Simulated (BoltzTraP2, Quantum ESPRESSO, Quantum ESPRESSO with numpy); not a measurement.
# ZnSe (Stilleite): hole mobility, acoustic against temperature, fitted and tested on a withheld row

System: ZnSe (Stilleite), 1 Zn and 1 Se in the cell, space group F-43m. Cell as run: a = 4.008, b = 4.008, c = 4.008 Å, angles 60.0, 60.0, 60.0°, 2 atoms. From the study “What limits the mobility in ZnSe (Stilleite)”.

Method: DFT LDA, scalar-relativistic, plane waves, PseudoDojo norm-conserving pseudopotentials (Quantum ESPRESSO 7.5). Settings shared by all rows: cutoff 86 Ry, fixed occupations. The relaxation-time mobilities include in-scattering, computed again from the inputs after a first pass without it. The continuum model cannot tell whether a carrier traps itself on a few atoms, as holes do in many halides and oxides. Two models stand side by side: the polaron model dresses the carrier and counts polar modes alone, while the relaxation-time model keeps the bare mass and adds acoustic and impurity scattering, so their mobilities need not agree. Hellwarth's formula also reads low where kT is well under the phonon energy, by about 3kT/2ħω. These are closed-form models on parabolic, isotropic bands, good for trends.

Models at n = N_ionised = 1e16 cm^-3; no intervalley or optical deformation scattering.

Computed values, one withheld:

| temperature (K) | hole mobility, acoustic (cm²/Vs) |
| --- | --- |
| 100 | 2400 |
| 150 | 1310 |
| 200 | 849 |
| 300 | ? |
| 400 | 300 |
| 500 | 215 |
| 700 | 130 |

What hole mobility, acoustic should the row at temperature = 300 K hold? Fit a suitable law to the other rows.

**Law.** Phonon-limited mobilities often follow a power of the temperature over a limited range, a straight line of ln μ against ln T. Only rows from 200 K up are used. In symbols, ln μ = c0 + c1 ln T, with hole mobility, acoustic in cm²/Vs.

**Fit.** Least squares on 4 rows: the means are 6.01388 for ln T and 5.6715 for ln μ; the sums about the means are Sxx = 0.841449 and Sxy = -1.26058. So c1 = Sxy/Sxx = -1.4981 and c0 = 5.6715 − c1 × 6.01388 = 14.681.

```csv
temperature (K),ln T,ln μ,computed,fit,computed − fit
200,5.2983,6.7441,849,848.6,0.4
400,5.9915,5.7038,300,300.4,-0.4
500,6.2146,5.3706,215,215.1,-0.1
700,6.5511,4.8675,130,129.9,0.1
```

The exponent is c1 = -1.5, so μ goes as T^-1.5 over this range. This recovers the T^(−3/2) law that the deformation-potential formula has built in.

**Prediction.** At temperature = 300 K, ln T = 5.7038, the fit gives ln μ = 6.1361, so the law predicts 462.3 cm²/Vs. The computed value is 462 cm²/Vs, within one unit of its last digit of the prediction. The row lies between fitted rows, so this is an interpolation.

Measured cost of this study's runs, whether or not they are used above (LDA, ZnSe, 2 atoms), on shared hosts:

| program | run | k-mesh | cutoff | dense mesh | hardware | runs | wall time |
| --- | --- | --- | --- | --- | --- | --- | --- |
| Quantum ESPRESSO's pw.x | SCF | 6×6×6 | 86 Ry | – | 8 MPI ranks of Arm Neoverse V1 | 5 | 3.7 to 7 s each |
| Quantum ESPRESSO's pw.x | SCF | 8×8×8 | 86 Ry | – | 8 MPI ranks of Arm Neoverse V1 | 1 | 8 s |
| Quantum ESPRESSO's pw.x | states at fixed density | 20×20×20 | 86 Ry | 20×20×20 | 8 MPI ranks of Arm Neoverse V1 | 1 | 30 s |
| Quantum ESPRESSO's pw.x | bands at fixed density | – | 86 Ry | – | 8 MPI ranks of Arm Neoverse V1 | 7 | 1.5 to 15 s each |
| BoltzTraP2 | BoltzTraP2 interpolation and integration | – | – | 20×20×20 | 8 threads of Arm Neoverse V1 | 1 | 7.1 s |
| Quantum ESPRESSO's pw.x | relaxation of atoms | 6×6×6 | 86 Ry | – | 8 MPI ranks of Arm Neoverse V1 | 2 | 28 s each |
| Quantum ESPRESSO's ph.x | phonons by linear response | 8×8×8 | 86 Ry | – | 8 MPI ranks of Arm Neoverse V1 | 1 | 3.5 min |
| Quantum ESPRESSO's dynmat.x | zone-centre modes, IR and Raman | 8×8×8 | 86 Ry | – | 1 thread of Arm Neoverse V1 | 2 | 0.46 s each |

Each time is that of one step. Some steps read the files of earlier runs, which need not all be listed here.

[Launcher and loader lines and one remark on files are left out of these logs.]

[Logs are printed without paths, hosts, clocks, repeated set-up lines and the standing remarks that a program may print on its own settings, such as how far it seeks lower states.]

[Hosts, paths, dates, database ids (printed as entryN), source tags and the programs' standing remarks are cut or masked in the printed files.]
